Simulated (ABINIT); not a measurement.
SnS2 (Berndtite-2T), treated twice.

The database entry behind the starting cell differs from later determinations by our own check (c about 0.5 % short), so it need not match the best structure at ambient conditions.

```xyz
3
Lattice="3.6390 0.0000 0.0000 -1.8195 3.1515 0.0000 0.0000 0.0000 5.8680" Properties=species:S:1:pos:R:3 pbc="T T T"
Sn    0.0000    0.0000    0.0000
S     0.0000    2.1010    1.4670
S     1.8195    1.0505    4.4010
```

The cell and positions come from the Crystallography Open Database and are kept as given unless a step says otherwise.

The first (ABINIT, G0W0 on LDA, norm-conserving files, 3×3×2 mesh, 220 bands, screening to 179.6 eV, Godby-Needs plasmon pole) moved the gap on the mesh from 1.72 eV to 2.86 eV.

Question: What gap does the second give (ABINIT, evGW on LDA, norm-conserving files, 3×3×2 mesh, 220 bands, screening to 179.6 eV, Godby-Needs plasmon pole, carried to self-consistency)?

3.11 eV, that is +0.25 eV from the first. Updating W too weakens the screening and widens the gap further.

A denser mesh or path gives a starting gap of 1.23 eV: the GW mesh misses a band edge, so its gaps are not the fundamental one.

The 3×3×2 mesh is coarse for this cell, which bears on the long-range parts of exchange and screening.

Wall times in the study that this comes from, which may hold more runs than are used here (ABINIT, LDA, SnS2, 3 atoms, cutoff 38 Ha), all on 4 MPI ranks of Arm Neoverse V2, shared host:

| run | k-mesh | bands | screening cutoff | frequencies | runs | wall time |
| --- | --- | --- | --- | --- | --- | --- |
| SCF | 6×6×4 | – | – | – | 1 | 21 s |
| states at fixed density | 3×3×2 | 242 | – | – | 1 | 84 s |
| screening | 3×3×2 | 220 | 6.6 Ha | plasmon pole | 1 | 40 s |
| G0W0 self-energy | 3×3×2 | 220 | 6.6 Ha | plasmon pole | 1 | 18 s |
| screening, one cycle | 3×3×2 | 220 | 6.6 Ha | plasmon pole | 4 | 15 to 29 s each |
| evGW self-energy, one cycle | 3×3×2 | 220 | 6.6 Ha | plasmon pole | 2 | 2.6 min each |

Each time is that of one step. Some steps read the files of earlier runs, which need not all be listed here.

[Paths, hosts, dates, memory and timing lines, banners, echoed tables and standing remarks are left out of the program output.]

[Logs are printed without paths, hosts, clocks, repeated set-up lines and the standing remarks that a program may print on its own settings, such as how far it seeks lower states.]

[Runs of the session that timed out or met a known fault of the program may be left out.]

[Hosts, paths, dates, database ids (printed as entryN), source tags and the programs' standing remarks are cut or masked in the printed files.]

[G0W0 gaps are taken among the corrected bands and points alone; a level outside them can change the order at an edge.]

[Where the unnamed code stands beside ABINIT at settings called matched, ABINIT's density can come from a denser mesh and the files from another edition; pairs whose starting gaps differed by over 0.03 eV were left out, so agreement reads better than it is.]
